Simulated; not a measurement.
# What SiRh (Pm-3m) distorts into

Which phase does SiRh (Pm-3m) fall into along its unstable mode, and how much energy does it gain?

Method: DFT PBEsol, scalar-relativistic, plane waves, PAW; PAW set soft_1.

### 1. The structure

The structure is cubic, space group Pm-3m (No. 221). The conventional cell has a = 2.947 Å, b = 2.947 Å, c = 2.947 Å, α = 90.00°, β = 90.00°, γ = 90.00°. Si has 8 Rh at 2.55 Å nearest. Rh has 8 Si at 2.55 Å nearest. Farther neighbours are not listed.

As a file:

```cif
data_structure
_symmetry_space_group_name_H-M 'Pm-3m'
_symmetry_Int_Tables_number 221
_cell_length_a 2.9473
_cell_length_b 2.9473
_cell_length_c 2.9473
_cell_angle_alpha 90.000
_cell_angle_beta 90.000
_cell_angle_gamma 90.000
_cell_volume 25.60
loop_
_atom_site_label
_atom_site_type_symbol
_atom_site_symmetry_multiplicity
_atom_site_Wyckoff_symbol
_atom_site_fract_x
_atom_site_fract_y
_atom_site_fract_z
_atom_site_occupancy
Si1 Si 1 b 0.50000 0.50000 0.50000 1
Rh1 Rh 1 a 0.00000 0.00000 0.00000 1
```

### 2. Phonons on a q mesh

The cell comes from relaxations at this level that are not shown. Stability and thermal properties need the whole zone. Linear response on a 4×4×4 q mesh gives force constants as far as a supercell of that size would.

Input file input.yaml:

```yaml
crystal:
  lattice:
    - [2.9472507572, 0.0, 0.0]
    - [0.0, 2.9472507572, 0.0]
    - [0.0, 0.0, 2.9472507572]
  atoms:
    - { symbol: Si, position: [0.5, 0.5, 0.5] }
    - { symbol: Rh, position: [0.0, 0.0, 0.0] }
kpoints:
  mp_grid: { grid: [16, 16, 16] }
hamiltonian:
  xc: pbesol
  pseudopotentials: { kind: paw, paw: { folder: soft_1 }, xc_functional: pbe }
scf:
  occupations: { method: methfessel_paxton, width: 0.2 }
output:
  eigenvalues: true
phonons:
  method: dfpt
  qmesh: [4, 4, 4]
  temperatures: { t_max: 1000, t_step: 50 }
  qpath:
    path:
      - [[0.0, 0.0, 0.0], [0.0, 0.5, 0.0], [0.5, 0.5, 0.0], [0.0, 0.0, 0.0], [0.5, 0.5, 0.5], [0.0, 0.5, 0.0]]
      - [[0.5, 0.5, 0.5], [0.5, 0.5, 0.0]]
    npoints: 10
```

On the command line:

```
$ dft run input.yaml --threads 4 --pin off --max-ram 10240MiB --backend cpu --events-out ev --progress --plain --runs-dir out
```

Numbers of over 12 decimals in the logs are rounded to 6 here.

The program printed:

```text
Engine: dft, aarch64-unknown-linux-gnu
Pseudopotentials: kind: paw
Pseudopotential: Si, paw, valence charge 4, recommended cutoff 420 eV (normal), soft_1/Si.paw
Pseudopotential: Rh, paw, valence charge 17, recommended cutoff 420 eV (normal), soft_1/Rh.paw
Functional definition: PBEsol
  exchange = pbesol_x
  correlation = pbesol_c
Crystal: 2 atoms, lattice volume = 25.601 Å³
Basis set: ecut = 420 eV, 485 PW (Γ), exchange–correlation on 40×40×40 points (8 copies of the dense FFT grid, shifted against one another)
Bands: 15, of which v1, the nominal top of the filled ones, is band 11 counted from 1 (10 counted from 0)
Symmetry: 48 space group operations
k-points: 165 of 4096
Non-local potential: Si, projectors of the file, l = 0: 2, l = 1: 2, l = 2: 1
Non-local potential: Rh, projectors of the file, l = 0: 3, l = 1: 2, l = 2: 2, l = 3: 1
PAW form: soft (Blöchl's): semilocal exchange-correlation on the pseudo side does not see the compensation charge
PAW frozen core: Si, regenerated for the run's functional, and the local potential with it (the file was generated under x = pbe(κ = 0.804, μ = 0.219515), c = pbe(β = 0.066725))
PAW frozen core: Rh, regenerated for the run's functional, and the local potential with it (the file was generated under x = pbe(κ = 0.804, μ = 0.219515), c = pbe(β = 0.066725))
PAW one-centre angular grid: Si, 110 points (default); XC on 64 Gauss nodes
PAW one-centre angular grid: Rh, 590 points (default); XC on 64 Gauss nodes
Initial density: superposition of atomic densities (chi_scale 0.1, normalization cell, long waves kept (reshape's long-wave potential 0.00 eV rms))
Initial wavefunctions: pseudopotential atomic-orbital guess
Functional: x = pbesol(κ = 0.804, μ = 0.123457), c = pbesol(β = 0.046)
SCF iter   1: F=—  HF=-6962.338313 eV  |F-HF|=—  |Δ(HF+E_count)|=         —  Δρ=1.16e-1  dr2=4.27e0  ethr=3.10e-3  ⟨swp⟩=4.6  Hψ=12500  notcnv=0
preconditioner: auto → none  [metal: Δε(μ)=0.005 eV  Ē_g=9.705 eV  σ=0.200 eV  W_gap=0.02  n_scr=6 (ndim 8)  ℏωp=26.5 eV  f_vac=0.000  D(μ)=3.04/eV (n_scr^D=32)  sad-step TF]
SCF iter   2: F=—  HF=-6961.817326 eV  |F-HF|=—  |Δ(HF+E_count)|=   5.21e-1  S|Δr|=    0.00e0  Δρ=6.88e-2  dr2=1.57e0  ethr=3.10e-3  ⟨swp⟩=2.8  Hψ=5075  notcnv=0  defer=11
SCF iter   3: F=—  HF=-6961.517663 eV  |F-HF|=—  |Δ(HF+E_count)|=   3.00e-1  S|Δr|=    0.00e0  Δρ=7.64e-3  dr2=2.31e-2  ethr=3.10e-3  ⟨swp⟩=2.0  Hψ=3922  notcnv=0  defer=11
SCF iter   4: F=—  HF=-6961.514216 eV  |F-HF|=—  |Δ(HF+E_count)|=   3.45e-3  S|Δr|=    0.00e0  Δρ=1.14e-3  dr2=3.72e-4  ethr=1.10e-4  ⟨swp⟩=1.0  Hψ=3792  notcnv=0  defer=11
SCF iter   5: F=—  HF=-6961.514160 eV  |F-HF|=—  |Δ(HF+E_count)|=   5.56e-5  S|Δr|=    0.00e0  Δρ=2.59e-4  dr2=1.39e-5  ethr=1.77e-6  ⟨swp⟩=1.1  Hψ=2495  notcnv=0  defer=11
SCF iter   6: F=—  HF=-6961.514159 eV  |F-HF|=—  |Δ(HF+E_count)|=   1.52e-6  S|Δr|=    0.00e0  Δρ=8.93e-6  dr2=1.09e-8  ethr=6.62e-8  ⟨swp⟩=2.2  Hψ=3035  notcnv=0  defer=11
SCF iter   7: F=—  HF=-6961.514158 eV  |F-HF|=—  |Δ(HF+E_count)|=   3.18e-7  S|Δr|=    0.00e0  Δρ=1.18e-6  dr2=1.80e-10  ethr=5.19e-11  ⟨swp⟩=2.0  Hψ=4236  notcnv=0  defer=11
SCF iter   8: F=-6961.514158 eV  HF=-6961.514158 eV  |F-HF|=3.64e-12  |Δ(HF+E_count)|=  5.46e-11  S|Δr|=    0.00e0  Δρ=1.16e-7  dr2=1.73e-12  ethr=1.00e-12  ⟨swp⟩=5.6  Hψ=9935  notcnv=0
SCF 1 converged in 8 iterations: F = -6961.514158 eV  dr2 = 1.73e-12
  greatest PAW one-centre occupation: 0.999 electrons in one spin orbital (limit 2), on the Rh atom at site 1 (counted from 0), in its partial waves of l = 0
phonons: the bands overlap, so this run is a metal and interpolates without the dipole-dipole term. If the crystal is really an insulator or semiconductor, its LO-TO splitting is missing
NSCF: frozen V_eff on 165 k-points
NSCF: frozen V_eff on 405 k-points
DFPT response loops at q = (0, 0, 0) (fractional): preconditioner auto → Kerker (q_TF=auto, 2.640 Å⁻¹) (partly filled bands, converged f_vac=0.000); β = 1.00, the filter's whole step (`scf.mixing.beta` (0.50) is not read by the response loops under this deck's `scf.mixing.preconditioner`; to damp them name `kerker` or `kerker_dos`, under which they read `scf.mixing.beta`, and type it under 1.00, their step now; both keys bind the ground state too); Broyden in place of MSR1
NSCF: frozen V_eff on 2592 k-points
DFPT response loops at q = (0, 0, 0.25) (fractional): mixed as the last ones told, above
NSCF: frozen V_eff on 1458 k-points
DFPT response loops at q = (0, 0, -0.5) (fractional): mixed as the last ones told, above
NSCF: frozen V_eff on 4608 k-points
DFPT response loops at q = (0, 0.25, 0.25) (fractional): mixed as the last ones told, above
NSCF: frozen V_eff on 2592 k-points
DFPT response loops at q = (0, 0.25, -0.5) (fractional): mixed as the last ones told, above
NSCF: frozen V_eff on 1458 k-points
DFPT response loops at q = (0, -0.5, -0.5) (fractional): mixed as the last ones told, above
NSCF: frozen V_eff on 4352 k-points
DFPT response loops at q = (0.25, 0.25, 0.25) (fractional): mixed as the last ones told, above
NSCF: frozen V_eff on 4608 k-points
DFPT response loops at q = (0.25, 0.25, -0.5) (fractional): mixed as the last ones told, above
NSCF: frozen V_eff on 2592 k-points
DFPT response loops at q = (0.25, -0.5, -0.5) (fractional): mixed as the last ones told, above
NSCF: frozen V_eff on 810 k-points
DFPT response loops at q = (-0.5, -0.5, -0.5) (fractional): mixed as the last ones told, above
SCF converged after 8 iterations
Stability not checked: this state was not tested for a lower state beside it, because cold or Methfessel-Paxton smearing, or corrected tetrahedra, fill the levels in a way that the test cannot read (fill_not_monotonic; see scf.lower_state_search)
Free energy (F): -6961.514158 eV
Harris-Foulkes:  -6961.514158 eV  (|F-HF|=3.64e-12)
Internal energy: -6961.510690 eV  (E = F + TS)
E sigma→0 (E₀):  -6961.513291 eV
Entropy (-TS):   -0.003468 eV (-1.734 meV/atom)
Fermi energy:    18.749871 eV
--- Per-component energies (eV) ---
  E_band       = -106.968912
  E_kinetic    = 584.317555
  E_local      = -1963.781758  (includes V_loc(G=0)·N_el)
  E_nonlocal   = 323.096897
  E_hartree    = 772.786603
  E_xc         = -259.148151
  E_vxc        = -303.977921  (∫ρ·V_xc dr)
  E_paw        = -4038.637824  (= ΣΔE_a)
  E_vpaw       = -292.196879  (= ΣTr[D̂ρ^β])
  E_aug_tail   = -0.000018  (compensation charges beyond the density's cutoff)
  E_ewald      = -2380.451755
  E_core_change = 0.307761  (= ΣΔE_core)
  E_smearing   = -0.003468  (= −TS)
  E_closure    = 0.000000  (closes the sum)
  Σ components = -6961.514158   (vs F -6961.514158, Δ=0.00e0)
--- Band table (eV; the first three rows and the last of 165) ---
  k-point 0: bands = [... 7 lower, 16.7864, 16.7864, 16.7864, 21.0005, 21.0005, 21.0005, 27.3440, 27.3440]
  k-point 1: bands = [... 7 lower, 16.6671, 16.6671, 16.7958, 20.6709, 21.1773, 21.1773, 27.2044, 27.5867]
  k-point 2: bands = [... 7 lower, 16.3658, 16.3658, 16.8230, 19.9262, 21.6525, 21.6525, 26.8207, 27.9554]
  k-point 164: bands = [... 7 lower, 15.2856, 18.2197, 18.2197, 20.9382, 20.9382, 20.9382, 23.7370, 23.7370]
--- Phonons (Γ-DFPT): 2 representative perturbations + reference (Σ response iterations 7) ---
  ASR residual: 5.183e-5 → 0.000e0 eV/Å²; symmetrization residual: 8.425e-7 eV/Å²
  ASR residual per site (eV/Å²): 5.18e-5 1.12e-5
  Γ frequencies (cm⁻¹): 0.00 0.00 0.00 195.30 195.30 195.30
--- Phonons (arbitrary-q DFPT): 10 irreducible q on the 4×4×4 mesh ---
  q = [0.0000, 0.0000, 0.0000] (star 1, of the zone-centre solve; hermiticity 5.44e-7, symmetrization 1.01e-12): -0.00 -0.00 0.00 195.30 195.30 195.30
  q = [0.0000, 0.0000, 0.2500] (star 6, 4 solved perturbations in 4032 linear systems a pass and spin channel, the states on 1296 of 4096 k-point pairs; hermiticity 1.49e-6, symmetrization 2.39e-13): -10.83 61.20 61.20 217.20 217.20 267.78
  q = [0.0000, 0.0000, -0.5000] (star 3, 4 solved perturbations in 2268 linear systems a pass and spin channel, the states on 729 of 4096 k-point pairs; hermiticity 1.14e-8, symmetrization 5.72e-9): 58.17 58.17 111.51 243.53 243.53 355.00
  q = [0.0000, 0.2500, 0.2500] (star 12, 4 solved perturbations in 7056 linear systems a pass and spin channel, the states on 2304 of 4096 k-point pairs; hermiticity 1.63e-6, symmetrization 1.15e-13): -91.08 11.39 76.18 213.78 228.59 298.71
  q = [0.0000, 0.2500, -0.5000] (star 12, 6 solved perturbations on 1296 of 4096 k-point pairs; hermiticity 9.92e-7, symmetrization 2.79e-7): -39.99 70.63 116.91 212.94 251.55 306.65
  q = [0.0000, -0.5000, -0.5000] (star 3, 4 solved perturbations in 2268 linear systems a pass and spin channel, the states on 729 of 4096 k-point pairs; hermiticity 2.45e-6, symmetrization 6.67e-12): 79.19 79.19 82.68 183.51 244.66 244.66
  q = [0.2500, 0.2500, 0.2500] (star 8, 2 solved perturbations on 2176 of 4096 k-point pairs; hermiticity 6.47e-7, symmetrization 8.63e-13): -117.05 -117.05 7.76 242.68 242.68 270.50
  q = [0.2500, 0.2500, -0.5000] (star 12, 4 solved perturbations in 7056 linear systems a pass and spin channel, the states on 2304 of 4096 k-point pairs; hermiticity 6.73e-7, symmetrization 3.46e-8): -86.77 69.89 123.35 222.57 261.30 288.00
  q = [0.2500, -0.5000, -0.5000] (star 6, 4 solved perturbations in 4032 linear systems a pass and spin channel, the states on 1296 of 4096 k-point pairs; hermiticity 7.30e-7, symmetrization 6.74e-10): 65.69 93.64 93.64 235.48 266.39 266.39
  q = [-0.5000, -0.5000, -0.5000] (star 1, 2 solved perturbations on 405 of 4096 k-point pairs; hermiticity 4.58e-10, symmetrization 2.29e-10): 115.06 115.06 115.06 284.94 284.94 284.94
  sum rule: each row above includes the acoustic sum rule's correction from the zone centre's row sums; it moved no ω² by more than (0.71 cm⁻¹)²
  mesh force constants: q→R imaginary residual 2.04e-18; ASR residual 5.183e-5 → 0.000e0 eV/Å²; symmetrization residual 5.329e-15 eV/Å²
  interpolated dispersion: 62 rows × 6 modes
  density of states and harmonic sums: on the 24×24×24 q-mesh, interpolated from the force constants of a 4×4×4 supercell (no non-analytic term)
  largest difference from the sums on the solved wave vectors: F 3.58e-2 eV, S 4.20e-5 and C_V 6.19e-6 eV/K
  zero-point energy: 0.055763 eV/cell   skipped modes (ω ≤ 0): 427, of them read as no rigid motion or as one in doubt: 424 (1.025e0 modes/cell left out, lowest -117.13 cm⁻¹)   left out of the sums: 1.71e-1 of the cell's modes: C_V's classical limit lies that fraction below 3 k_B per atom; for a crystal, a wire or a layer, F and S can be off by more, and a phonons.interpolated_qmesh denser along its periods is the remedy for the sampling
```

It took 5.2 min on 4 threads of Arm Neoverse V1, shared host; peak memory 2.2 GiB; 20 min of CPU time.

This step gave:

```
volume per atom                                         : 12.80 Å³
gap on the k-mesh                                       : 0 eV
sum-rule residual before enforcement                    : 5.18e-5 eV/Å²
lowest frequency on the path                            : -117.0 cm⁻¹
point group                                             : m-3m
highest frequency on the path or at a solved wavevector : 355 cm⁻¹
highest optical mode at the zone centre (no LO-TO term) : 195.3 cm⁻¹
lowest optical zone-centre mode                         : 195.3 cm⁻¹
lowest mode on the q mesh (acoustic modes at Γ apart)   : -117.0 cm⁻¹
```

Frequencies (cm⁻¹) solved at each irreducible wavevector; negative means imaginary. Frequencies by wavevector, by row:

| q in reciprocal lattice units | star | mode 1 | mode 2 | mode 3 | mode 4 | mode 5 | mode 6 |
| --- | --- | --- | --- | --- | --- | --- | --- |
| 0 0 0 | 1 | 0 | 0 | 0 | 195.3 | 195.3 | 195.3 |
| 0 0 0.25 | 6 | -10.8 | 61.2 | 61.2 | 217.2 | 217.2 | 267.8 |
| 0 0 -0.5 | 3 | 58.2 | 58.2 | 111.5 | 243.5 | 243.5 | 355 |
| 0 0.25 0.25 | 12 | -91.1 | 11.4 | 76.2 | 213.8 | 228.6 | 298.7 |
| 0 0.25 -0.5 | 12 | -40 | 70.6 | 116.9 | 212.9 | 251.6 | 306.6 |
| 0 -0.5 -0.5 | 3 | 79.2 | 79.2 | 82.7 | 183.5 | 244.7 | 244.7 |
| 0.25 0.25 0.25 | 8 | -117 | -117 | 7.8 | 242.7 | 242.7 | 270.5 |
| 0.25 0.25 -0.5 | 12 | -86.8 | 69.9 | 123.3 | 222.6 | 261.3 | 288 |
| 0.25 -0.5 -0.5 | 6 | 65.7 | 93.6 | 93.6 | 235.5 | 266.4 | 266.4 |
| -0.5 -0.5 -0.5 | 1 | 115.1 | 115.1 | 115.1 | 284.9 | 284.9 | 284.9 |

Interpolated from a 4×4×4 q mesh. The phonon branches at the labelled points (cm⁻¹):

| point | branch 1 | branch 2 | branch 3 | branch 4 | branch 5 | branch 6 |
| --- | --- | --- | --- | --- | --- | --- |
| Γ | 0 | 0 | 0 | 195 | 195 | 195 |
| halfway | -11 | 61 | 61 | 217 | 217 | 268 |
| X | 58 | 58 | 112 | 244 | 244 | 355 |
| halfway | -40 | 71 | 117 | 213 | 252 | 307 |
| M | 79 | 79 | 83 | 184 | 245 | 245 |
| halfway | -91 | 11 | 76 | 214 | 229 | 299 |
| Γ | 0 | 0 | 0 | 195 | 195 | 195 |
| halfway | -117 | -117 | 8 | 243 | 243 | 270 |
| R | 115 | 115 | 115 | 285 | 285 | 285 |
| halfway | -87 | 70 | 123 | 223 | 261 | 288 |
| X | 58 | 58 | 112 | 244 | 244 | 355 |
| jump to R | 115 | 115 | 115 | 285 | 285 | 285 |
| halfway | 66 | 94 | 94 | 236 | 266 | 266 |
| M | 79 | 79 | 83 | 184 | 245 | 245 |

The phonon branches as a text plot (rows in cm⁻¹):

```
    345 |      ****                                    ***
    326 |     *    *                                  *
    306 |                  ***                       *
    286 |    *      *     *   *              ********     **
    266 |   *        **  *           ********    ****      ***
    247 |      **************  *        ****      *  *****  * ***
    227 |  * **   **         *  *   *  *           *****     *
    208 | ***       *     ******** ****                       *
    188 |*           *****       ***                           **
    168 |
    148 |
    129 |          *                                ****
    109 |      **** **                      ********    *****
     90 |             ****                 **    ***       * ****
     70 |   ***   ***************   *    **         **      ****
     50 |  * * ***   *     **  *** * **               ****
     30 | *                   *  *                *
     11 |**                  *         **
     -9 |  **             *       *
    -28 |         * *            * *       *           *
    -48 |          *                *
    -68 |                  **   *                  *  *
    -88 |                    ***     **  **         **
   -107 |                              **
         Γ      X      M          Γ            R        X|R     M
```

Symmetry leaves 10 wavevectors to solve. The lowest mode among them, the acoustic zeros apart, lies at q = (0.25, 0.25, 0.25) and is imaginary, 117.0i cm⁻¹, so the energy falls along it.

### 3. The mode frozen in, largest atomic shift 0 Å

The mode followed lies at q = (0.25, 0.25, 0.25) with frequency 117.0i cm⁻¹ and is 2-fold degenerate, the softest among the wavevectors solved. At small amplitude the distorted cell has space group no. 12 by a symmetry search on the positions. The undistorted cell that holds it gives the zero of energy on the same k mesh.

System of this step: SiRh. The structure is cubic, space group Pm-3m (No. 221). The conventional cell has a = 2.947 Å, b = 2.947 Å, c = 2.947 Å, α = 90.00°, β = 90.00°, γ = 90.00°. Si has 8 Rh at 2.55 Å nearest. Nearest to Rh lie 8 Si at 2.55 Å. Farther neighbours are not listed.

Input file input.yaml:

```yaml
crystal:
  lattice:
    - [-2.9472507572, 0.0, 2.9472507572]
    - [-2.9472507572, 2.9472507572, 0.0]
    - [-2.9472507572, -5.8945015144, -2.9472507572]
  atoms:
    - { symbol: Si, position: [0.875, 0.25, 0.375] }
    - { symbol: Si, position: [0.625, 0.75, 0.125] }
    - { symbol: Si, position: [0.375, 0.25, 0.875] }
    - { symbol: Si, position: [0.125, 0.75, 0.625] }
    - { symbol: Rh, position: [0.75, 0.5, 0.75] }
    - { symbol: Rh, position: [0.5, 1.0, 0.5] }
    - { symbol: Rh, position: [0.25, 0.5, 0.25] }
    - { symbol: Rh, position: [1.0, 1.0, 1.0] }
kpoints:
  mp_grid: { grid: [12, 12, 12] }
hamiltonian:
  xc: pbesol
  pseudopotentials: { kind: paw, paw: { folder: soft_1 }, xc_functional: pbe }
scf:
  occupations: { method: methfessel_paxton, width: 0.2 }
output:
  forces: true
  stress: true
  eigenvalues: true
```

The program printed:

```text
[...]
Crystal: 8 atoms, lattice volume = 102.403 Å³
Basis set: ecut = 420 eV, 1973 PW (Γ), exchange–correlation on 60×60×100 points (8 copies of the dense FFT grid, shifted against one another)
Bands: 51, of which v1, the nominal top of the filled ones, is band 42 counted from 1 (41 counted from 0)
Symmetry: 48 space group operations
[...]
k-points: 189 of 1728
[...]
k-point 0: bands = [... 38 lower, 18.2162, 18.2162, 20.7091, 20.7091, 20.9378, 20.9378, 20.9380, 21.0007, ... 5 higher]
  k-point 1: bands = [... 38 lower, 18.1557, 18.1557, 20.3577, 20.7000, 20.9583, 20.9674, 20.9674, 20.9980, ... 5 higher]
  k-point 2: bands = [... 38 lower, 17.9886, 17.9886, 19.9089, 20.1328, 20.9903, 20.9903, 21.0150, 21.0150, ... 5 higher]
  k-point 188: bands = [... 38 lower, 16.0930, 16.0930, 18.6060, 18.6060, 18.6622, 18.6622, 21.1150, 21.1150, ... 5 higher]
[key lines of the parts left out:]
SCF converged after 7 iterations
Free energy (F): -27846.064306 eV
Fermi energy:    18.744340 eV
P = ⅓ Tr σ = -0.0444 GPa (-0.444 kbar)
```

It took 13 s on 4 threads; peak memory 0.89 GiB.

This step gave:

- pressure: -0.04437 GPa
- energy from the undistorted cell: 0 meV/atom

The run ends at a pressure of -0.04 GPa.

### 4. The mode frozen in, largest atomic shift 0.14 Å

The atoms are moved along the unstable eigenvector, the largest shift by 0.14 Å, with the cell fixed.

input.yaml, the sections that differ from step 3:

```yaml
crystal:
  lattice:
    - [-2.9472507572, 0.0, 2.9472507572]
    - [-2.9472507572, 2.9472507572, 0.0]
    - [-2.9472507572, -5.8945015144, -2.9472507572]
  atoms:
    - { symbol: Si, position: [0.875, 0.25, 0.375] }
    - { symbol: Si, position: [0.6399106201, 0.74254469, 0.125] }
    - { symbol: Si, position: [0.375, 0.25, 0.875] }
    - { symbol: Si, position: [0.1100893799, 0.75745531, 0.625] }
    - { symbol: Rh, position: [0.711214864, 0.519392568, 0.75] }
    - { symbol: Rh, position: [0.461214864, 1.019392568, 0.5] }
    - { symbol: Rh, position: [0.288785136, 0.480607432, 0.25] }
    - { symbol: Rh, position: [1.038785136, 0.980607432, 1.0] }
# kpoints, hamiltonian, scf, output: as in step 3
```

The program printed:

```text
[...]
Crystal: 8 atoms, lattice volume = 102.403 Å³
Basis set: ecut = 420 eV, 1973 PW (Γ), exchange–correlation on 60×60×100 points (8 copies of the dense FFT grid, shifted against one another)
Bands: 51, of which v1, the nominal top of the filled ones, is band 42 counted from 1 (41 counted from 0)
Symmetry: 4 space group operations
[...]
k-points: 476 of 1728
[...]
k-point 0: bands = [... 38 lower, 18.1528, 18.1551, 20.4020, 20.4442, 20.5949, 20.7987, 20.8208, 20.8214, ... 5 higher]
  k-point 1: bands = [... 38 lower, 18.0968, 18.0993, 20.1751, 20.4431, 20.6457, 20.7461, 20.7886, 20.8376, ... 5 higher]
  k-point 2: bands = [... 38 lower, 17.9409, 17.9435, 19.7946, 20.1252, 20.4563, 20.7635, 20.8428, 20.8783, ... 5 higher]
  k-point 475: bands = [... 38 lower, 15.7556, 16.9911, 18.0476, 18.5754, 20.4963, 20.6815, 20.8597, 20.9944, ... 5 higher]
[key lines of the parts left out:]
SCF converged after 8 iterations
Free energy (F): -27846.121597 eV
Fermi energy:    18.719243 eV
P = ⅓ Tr σ = 0.9128 GPa (9.128 kbar)
```

The job ended after 37 s (4 threads; peak memory 1.6 GiB; 2.4 min of CPU time).

This step gave:

| Property | Result |
| --- | --- |
| pressure | 0.9128 GPa |
| energy from the undistorted cell | -7.87 meV/atom |

The energy, extrapolated to zero smearing, is -7.87 meV/atom against the undistorted cell.

The run ends at a pressure of 0.91 GPa, with forces up to 0.55 eV/Å.

[end of part 1 of 3]

[Logs are printed without paths, hosts, clocks, repeated set-up lines and the standing remarks that a program may print on its own settings, such as how far it seeks lower states.]

[Hosts, paths, dates, database ids (printed as entryN), source tags and the programs' standing remarks are cut or masked in the printed files.]
